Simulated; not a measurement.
# GaN (P6_3mc): Na_i (void), q = 0, part 2 of 2

Aim: the structure, spin and electronic states of Na_i (void) in GaN (P6_3mc) with charge 0. The model is a cell of 72 host atoms with 1 Na put in.

Plane-wave PAW DFT, r2SCAN; relaxation and single points of a defect supercell.

So far: The starting structure; Geometry, r2SCAN.

### Step 2. Geometry, r2SCAN (continued)

Level of this step: plane-wave PAW DFT, r2SCAN; relaxation of all atoms of a defect supercell; PAW set soft_1.

Step by step:

```tsv
step	energy less that of the first step (eV)	largest force component (eV/Å)
1	0.0000	5.6097
2	-2.7491	2.1444
3	-3.4958	0.2533
4	-3.5021	0.1292
5	-3.5029	0.0324
6	-3.5030	0.0065
```

The atoms that moved most (Å, from the sites as typed, ahead of the random displacement, the mean shift of all atoms taken out):

```tsv
atom	dx	dy	dz	length
Ga38	-0.155	-0.088	-0.096	0.203
Ga70	0.000	0.178	-0.097	0.202
Ga62	0.152	-0.087	-0.096	0.200
N15	-0.078	-0.047	-0.057	0.107
N55	0.001	0.091	-0.057	0.107
N63	0.077	-0.044	-0.057	0.105
Ga33	0.000	-0.066	0.062	0.091
Ga65	0.057	0.032	0.062	0.090
```

The largest force component ends at 0.0065 eV/Å, within the tolerance of 0.02 eV/Å. The energy fell by 3.50 eV, counted from the randomly displaced start.

Neighbours of Na73 at the end:

```tsv
atom	distance (Å)
N60	2.124
N36	2.125
N68	2.125
Ga62	2.267
Ga70	2.269
Ga38	2.269
N39	2.399
N47	2.400
N71	2.401
```

### Step 3. Levels and charges at this geometry

Defect states can disperse in a cell of this size, so the energy is taken again at a 2×2×2 shifted mesh, on the relaxed structure. This run also reports how far each state near the gap is spread, and the spin density at the nuclei.

The sampling is now a 2×2×2 shifted mesh.

The input, q0_M1.point/input.yaml:

```yaml
crystal:
  checkpoint: "../q0_M1.relax.run"
  host: checkpoint
basis:
  ecutwfc: 500
  xc_grid: 2
hamiltonian:
  xc: r2scan
  pseudopotentials: { kind: paw, paw: { folder: soft_1 } }
kpoints:
  mp_grid: { grid: [2, 2, 2], shift: [0.5, 0.5, 0.5] }
magnetization:
  spin_polarized: true
  initial_magnetization: 1
  spin_locking: { lock_magnetization: hard }
scf:
  occupations: { method: fermi_dirac, width: 0.01 }
  max_iter: 80
output:
  forces: true
  eigenvalues: true
  charged_corrections:
    epsilon: [5.83, 5.83, 6.02]
    static_epsilon: [10.1, 10.1, 11.19]
    defect_position: [0.666667, 0.666667, 0.09375]
  eigenstates: { localisation: true }
  populations: true
  efg: {}
  band_densities: [{ bands: [v1, v1] }, { bands: [c1, c1] }]
  write_density: true
  write_potential: true
  volumetric_format: npy
checkpoint:
  read: "../q0_M1.relax.run"
  write: "../q0_M1.point.run"
  compress: false
  write_wavefunctions: false
  write_every: 100000
```

Started as:

```bash
$ dft run input.yaml --threads 4 --pin off --max-ram 15073MiB --backend cpu --events-out ev --progress --plain --runs-dir out
```

Numbers of over 12 decimals in the logs are rounded to 6 here.

Log:

```text
[...]
crystal.checkpoint: the structure is that of <dir>, a `relax` run, at its step 6: its result, under r2scan at a charge of 0 e; 73 atoms read, 0 with a starting moment; crystal.structure_sha256 for this input is
[...]
Crystal: 73 atoms, lattice volume = 818.845 Å³
Basis set: ecut = 500 eV, 20899 PW (Γ), exchange–correlation on 144×144×160 points (8 copies of the dense FFT grid, shifted against one another)
Bands: 402, of which v1, the nominal top of the filled ones, is band 329 counted from 1 (328 counted from 0)
Symmetry: 1 space group operations
[...]
k-points: 4 of 8 (time reversal used)
[...]
Stability of the state it starts from, as read at its close in the collinear treatment: not read, because the mixer in use, unlike msr1, does not test its closes by its own steps (another_mixer); its run was given moments
Starting moments: Σ|m| = 1 μB on 73 of 73 sites; this step starts from the density that it was given
[...]
SCF iter   9: F=-151833.496244 eV  HF=-151833.496244 eV  |F-HF|=4.08e-8  |Δ(HF+E_count)|=   8.53e-9  Δρ=2.14e-6 (↑2.14e-6 ↓2.09e-6)  dr2=6.67e-8  dr2_τ=6.11e-10  dr2_m=3.16e-10  M=1.000 μB ∫|m|=1.090 μB  ethr=1.52e-11  ⟨swp⟩=7.0  Hψ=16794  notcnv=0
SCF 1 converged in 9 iterations: F = -151833.496244 eV  dr2 = 6.67e-8
[...]
this state was not tested for a lower state beside it, because the mixer in use, unlike msr1, does not test its closes by its own steps (another_mixer; see scf.mixing.algorithm and scf.lower_state_search)
SCF converged after 9 iterations
Magnetization: 1.0000 μB (329.0000 up, 328.0000 down)
Absolute magnetization: 1.0428 μB (∫|ρ↑−ρ↓|, with the PAW one-centre terms)
[...]
Per-site moments (μB) at R_I (Å): [(0.0016754, 0.799627), (0.00140856, 0.800250), (0.013504, 0.800250), [... 70 left out ...]
Free energy (F): -151833.496244 eV
[...]
Internal energy: -151833.496244 eV  (E = F + TS)
E sigma→0 (E₀):  -151833.496244 eV
Fermi energy:    13.128511 (↑ 13.768258, ↓ 11.193727) eV
[...]
--- Forces (eV/Å), atoms counted from 1 ---
  atom   1  Ga    -0.00936034     0.01325998     0.01207041
  atom   2  Ga     0.01489626    -0.00887626     0.00901165
  [... 33 atoms left out ...]
  atom  36  N      0.03344721     0.01308359    -0.02477226
  [... 1 atom left out ...]
  atom  38  Ga     0.03998391     0.01489298     0.00343603
  atom  39  N     -0.01446671    -0.00347659     0.00137209
  [... 7 atoms left out ...]
  atom  47  N      0.00572282    -0.00423672     0.01134429
  [... 12 atoms left out ...]
  atom  60  N      0.00704494    -0.00606923    -0.01603034
  [... 1 atom left out ...]
  atom  62  Ga     0.00088894    -0.00973246     0.00479680
  [... 5 atoms left out ...]
  atom  68  N      0.00110705    -0.02878398    -0.02091710
  [... 1 atom left out ...]
  atom  70  Ga    -0.00025724    -0.02022273     0.00312944
  atom  71  N     -0.01219539     0.00801247     0.00584520
  [... 1 atom left out ...]
  atom  73  Na    -0.01213637     0.00655141     0.01049851
  max |Σ_I F_I| component: 6.17e-3 eV/Å
--- PAW observables at the nuclei: V_zz in 10²¹ V/m², potentials from the cell's mean, atoms counted from 1 ---
  [... 70 lines on atoms farther from the defect left out ...]
  atom  36  N  V_zz =    -1.489989   η = 0.5360   by run symmetry: allowed
            electrostatic potential = -518.101765 V   contact ρ = 1413.085352 e/Å³   contact ρ_s (e/Å³): all electrons +0.622449, valence +0.609870
  [... 2 lines on atoms farther from the defect left out ...]
  atom  38  Ga V_zz =    -8.901883   η = 0.2978   by run symmetry: allowed
[...]
atom  39  N  V_zz =    +1.457129   η = 0.5037   by run symmetry: allowed
[...]
atom  47  N  V_zz =    +1.399709   η = 0.5176   by run symmetry: allowed
[...]
atom  60  N  V_zz =    -1.447326   η = 0.6097   by run symmetry: allowed
[...]
atom  62  Ga V_zz =    -8.726311   η = 0.3308   by run symmetry: allowed
[...]
atom  68  N  V_zz =    -1.487261   η = 0.5329   by run symmetry: allowed
[...]
atom  70  Ga V_zz =    -8.851014   η = 0.3045   by run symmetry: allowed
[...]
atom  71  N  V_zz =    +1.455396   η = 0.5081   by run symmetry: allowed
[...]
atom  73  Na V_zz =    +0.607930   η = 0.0207   by run symmetry: allowed
[...]
--- Band table (eV; the first three rows and the last of 8) ---
[...]
[... further k-points left out ...]
--- Löwdin populations: 73 sites ---
  site symbol       q [e]    m [muB]
     0     Ga     12.1544     0.0091
     1     Ga     12.1547     0.0079
  [... 33 atoms left out ...]
    35      N      5.8578     0.0182
  [... 1 atom left out ...]
    37     Ga     12.2335     0.0144
    38      N      5.8410     0.0184
  [... 7 atoms left out ...]
    46      N      5.8409     0.0186
  [... 12 atoms left out ...]
    59      N      5.8579     0.0181
  [... 1 atom left out ...]
    61     Ga     12.2341     0.0152
  [... 5 atoms left out ...]
    67      N      5.8577     0.0182
  [... 1 atom left out ...]
    69     Ga     12.2335     0.0144
    70      N      5.8409     0.0184
  [... 1 atom left out ...]
    72     Na      8.1193     0.0157
  spilling = 0.001749 (of n_electrons = 657.000000)
--- Band densities, each state counted as filled ---
  window                                       electrons  max residual (eV)  cut levels
  bands: [v1, v1]                    1.000000 + 1.000000             1.3e-4           0
  bands: [c1, c1]                    1.000000 + 1.000000             1.3e-4           0
```

Wall time 6.1 min (4 threads of Arm Neoverse V2, shared host); peak memory 8.1 GiB; 24 min of CPU time.

In the SCF lines HF is the Harris–Foulkes energy and dr2 the Hartree energy of the density residual, in eV; the loop may stop once dr2 is under the threshold and the program's other checks hold. Hψ counts applications of the Hamiltonian.

Under r2SCAN at a 2×2×2 shifted mesh the largest force component on this structure is 0.04 eV/Å.

States next to the filling edge at the first k-point, on the run's own zero (eigenstates.tsv). The participation number counts the atoms that a state is spread over, of 73; bands count from 0.

```tsv
spin	band	energy (eV)	occupation	participation	largest share on	share
down	322	9.001	1.00	41.0	N51	0.05
down	323	9.027	1.00	41.6	N3	0.04
down	324	9.068	1.00	45.8	N51	0.04
down	325	9.082	1.00	45.5	N16	0.03
down	326	9.304	1.00	48.0	N3	0.03
down	327	9.349	1.00	46.5	N19	0.03
down	328	13.466	0.00	68.6	N63	0.02
down	329	14.208	0.00	57.6	Ga38	0.03
down	330	14.284	0.00	61.1	N52	0.03
down	331	14.482	0.00	62.9	Ga38	0.03
down	332	14.555	0.00	67.5	Ga62	0.02
up	323	8.998	1.00	41.7	N3	0.04
up	324	9.041	1.00	45.6	N51	0.04
up	325	9.056	1.00	45.2	N16	0.03
up	326	9.276	1.00	48.0	N3	0.03
up	327	9.322	1.00	46.4	N3	0.03
up	328	13.408	1.00	68.3	N63	0.02
up	329	14.149	0.00	57.3	Ga38	0.03
up	330	14.231	0.00	61.0	N52	0.03
up	331	14.438	0.00	62.1	Ga38	0.03
up	332	14.511	0.00	67.1	Ga62	0.02
up	333	14.594	0.00	65.8	N55	0.02
```

Löwdin populations of the atoms near the centre, and their excess over far atoms of the same element, which can also hold differences between inequivalent host sites (the log counts sites from 0):

```tsv
atom	distance from the centre (Å)	electrons	excess
Na73	0.04	8.119	-
N36	2.10	5.858	0.036
N60	2.11	5.858	0.036
N68	2.12	5.858	0.036
Ga38	2.28	12.234	0.081
Ga62	2.28	12.234	0.082
Ga70	2.29	12.234	0.081
N39	2.42	5.841	0.019
```

The atoms' spheres hold 0.60 of the 1 μB, none over 0.02 μB.

Isotropic hyperfine couplings from the contact spin densities (Fermi contact term with core polarisation, no dipolar part), the largest:

```tsv
atom	isotope	distance from the centre (Å)	contact spin density (e/Å³)	A (MHz)
Ga62	69Ga	2.28	1.24	197.3
Ga70	69Ga	2.29	1.23	196.8
Ga38	69Ga	2.28	1.23	196.6
Ga33	69Ga	2.53	0.971	154.8
Ga41	69Ga	2.54	0.968	154.3
Ga65	69Ga	2.54	0.967	154.1
Ga14	69Ga	4.95	0.708	112.9
Ga54	69Ga	4.95	0.706	112.6
Ga6	69Ga	4.95	0.670	106.8
Ga58	69Ga	4.60	0.657	104.7
```

Spin density in the ac plane at fractional y = 0.667, through the centre, with atoms of Na within 0.45 Å of it.

Values in units of 1e-3 e/Å³, 13 rows by 16 columns, each cell a mean:
```
 1.0  0.2 -0.1 -0.1  0.6  1.2  0.9  0.1 -0.1  0.0  0.2  0.1 -0.1 -0.1  0.4  1.3
 0.9  0.4  0.1  0.1  0.6  1.0  0.8  0.3  0.2  0.4  0.6  0.5  0.2  0.2  0.6  1.0
 1.5  1.2  0.7  0.8  1.3  1.5  1.5  1.1  0.8  1.1  1.3  1.4  1.1  0.8  1.2  1.5
 0.8  0.4  0.0  0.0  0.4  0.8  0.6  0.0  0.0  0.2  0.7  0.7  0.1 -0.1  0.1  0.6
 0.5  0.2  0.0  0.0  0.3  0.6  0.4  0.0  0.0  0.2  0.6  0.6  0.1  0.0  0.0  0.4
 1.3  1.0  0.6  0.7  1.1  1.3  1.3  1.0  1.0  1.4  1.6  1.5  1.2  0.9  1.2  1.4
 1.0  0.5  0.0  0.2  0.8  1.1  0.8  0.2  0.1  0.8  1.2  1.0  0.4  0.1  0.5  1.1
 0.5  0.1  0.0 -0.1  0.3  0.5  0.2 -0.1 -0.1  0.1  0.7  0.5 -0.1 -0.1 -0.1  0.4
 1.3  1.0  0.6  0.7  1.1  1.3  1.2  0.9  1.0  1.7  2.1  2.1  1.5  0.8  1.0  1.3
 1.5  1.1  0.4  0.5  1.1  1.5  1.4  0.8  0.8  1.9  2.6  2.7  1.8  0.7  0.8  1.3
 0.6  0.1  0.0  0.0  0.2  0.7  0.4 -0.2 -0.1  0.0  0.5  0.5 -0.1 -0.1 -0.1  0.5
 1.3  0.8  0.3  0.3  0.9  1.3  1.2  0.5  0.1  0.0  0.2  0.1  0.0  0.1  0.7  1.3
 2.2  1.4  0.6  0.9  1.9  2.3  2.3  1.3  0.6  0.4  0.2  0.2  0.3  0.7  1.8  2.6
```
Columns run along a (9.5 Å), rows up along c (10.4 Å). Atoms in or near the plane, at fractional coordinates: Na at (0.67, 0.09).

Valence density in the ac plane at fractional y = 0.667, through the centre, with atoms of Na within 0.45 Å of it. It is the smooth field of the valence electrons, not physical close to the nuclei.

Values in e/Å³, 13 rows by 16 columns, each cell a mean:
```
 0  0  1  0  0  0  0  0  1  0  0  0  0  1  0  0
 0  0  0  0  0  0  0  0  0  0  0  0  0  0  0  0
 0  0  0  0  0  0  0  0  0  0  0  0  0  0  0  0
 0  0  1  1  0  0  0  0  1  0  0  0  0  1  0  0
 0  0  0  0  0  0  0  0  0  0  0  0  0  0  0  0
 0  0  0  0  0  0  0  0  0  0  0  0  0  0  0  0
 0  0  1  0  0  0  0  0  1  0  0  0  0  1  0  0
 0  0  0  0  0  0  0  0  0  0  0  0  0  0  0  0
 0  0  0  0  0  0  0  0  0  0  0  0  0  0  0  0
 0  0  0  0  0  0  0  0  0  0  0  0  0  0  0  0
 0  0  1  0  0  0  0  0  1  0  0  0  0  1  0  0
 0  0  0  0  0  0  0  0  0  1 12  7  0  0  0  0
 0  0  0  0  0  0  0  0  0  0  3  2  0  0  0  0
```
Columns run along a (9.5 Å), rows up along c (10.4 Å). Atoms in or near the plane, at fractional coordinates: Na at (0.67, 0.09).

Electrostatic potential energy in the ac plane at fractional y = 0.667, through the centre, with atoms of Na within 0.45 Å of it. With pseudopotentials it is smooth inside the atoms' cores, unlike the true potential.

Values in eV, 13 rows by 16 columns, each cell a mean:
```
13 11  5  7 12 13 11  7  7 11 12 12 10  6  8 12
14 13 12 12 13 14 13 12 12 13 14 14 13 11 12 13
13 10  6  7 11 13 11  7  6 10 13 12  9  5  9 12
13 10  4  5 12 13 12  6  4 10 13 12  8  3  8 12
14 13 11 12 13 14 13 12 11 13 14 14 12 11 12 14
13 11  8  9 12 13 12  9  8 11 13 13 10  8 10 13
13  9  2  4 11 13 11  4  2  9 13 12  7  1  7 12
14 12 10 10 13 14 13 11 10 13 14 14 12 10 12 14
13 12 10 11 13 13 12 11 10 12 13 13 12 10 11 13
12  9  2  4 11 12 11  5  4 10 12 12  8  3  7 12
14 12  8  9 13 14 13 10  9  9  7  7  9  8 11 13
13 13 11 12 13 13 13 12 11  4  1  1  7 11 13 13
12  9  3  5 11 12 11  7  7  6  3  3  7  6  8 11
```
Columns run along a (9.5 Å; values clipped at the 3rd and 97th percentile), rows up along c (10.4 Å). Atoms in or near the plane, at fractional coordinates: Na at (0.67, 0.09).

From the caveats of place-levels on the r2SCAN run of this state at a 2×2×2 shifted mesh, each cut to its opening words:

- charge 0 (1 μB): a band-filling correction moves a carrier to the host's band edge, which changes its energy by -0.919 eV
- charge 0 (1 μB): its alignment with the host at atomic sites is doubtful: the mean over the far sites moves by -0.0555 eV from their farther parts to their nearer, more than [...]
- charge 0 (1 μB): its displacements don't fall off away from the defect: farther atoms stand 0.016 Å off the host's places
- charge 0 (1 μB): its moments are held at its close (magnetization.spin_locking), by a field of 0.279 eV a Bohr magneton, and its energy and levels are of the state that this [...]
- charge 0 (1 μB): flagged: stability check not made

### Step 4. Summary of results

| Property | Result |
| --- | --- |
| charge | 0 |
| total moment | 1.00 μB, locked in the input |
| energy gained in the first finished relaxation of this state as set up | 3.50 eV, from the start as set up |
| largest displacement from the places given at the start | 0.20 Å |
| neighbours of Na73 | N 2.12, N 2.12, N 2.13, Ga 2.27, Ga 2.27, Ga 2.27 Å |
| states at the filling edge | highest filled above lowest empty |

What this shows: At charge 0 the cell relaxes by 3.50 eV from its start (a figure that depends in part on that start) in its first finished relaxation; after the last one (r2SCAN) atoms stand up to 0.20 Å from the places given at the start. place-levels (r2SCAN) holds charge 0 at 1 μB, and puts (+1/0) at 2.37 eV (with band filling) above the valence top, with a gap of 2.35 eV. The energy fell by 3.503 eV from the randomly displaced start; against the sites as typed, Ga38 ends farthest off, by 0.20 Å, once the mean shift is taken out. Under r2SCAN at a 2×2×2 shifted mesh, the highest filled level lies above the lowest empty one, over k-points or spin channels, under a smearing of 0.01 eV. Under r2SCAN at a 2×2×2 shifted mesh, the place-levels run that reads this state adds a band-filling term of -0.92 eV, which it does where it finds carriers beyond a band edge of the host. Under r2SCAN the spin or a carrier reads as spread out; as far as it is, those hyperfine couplings shrink as the cell grows and aren't those of a centre alone. Keep in mind: r2SCAN makes the gap too small and tends to spread out bound carriers.

[Logs are printed without paths, hosts, clocks, repeated set-up lines and the standing remarks that a program may print on its own settings, such as how far it seeks lower states.]

[Hosts, paths, dates, database ids (printed as entryN), source tags and the programs' standing remarks are cut or masked in the printed files.]

[A defect's name tells the site on which it was built; relaxed atoms can leave that site.]

[For some hosts the program warned that the k-mesh of the response run may be too coarse for force constants and the static dielectric constant; such warnings are not shown here.]
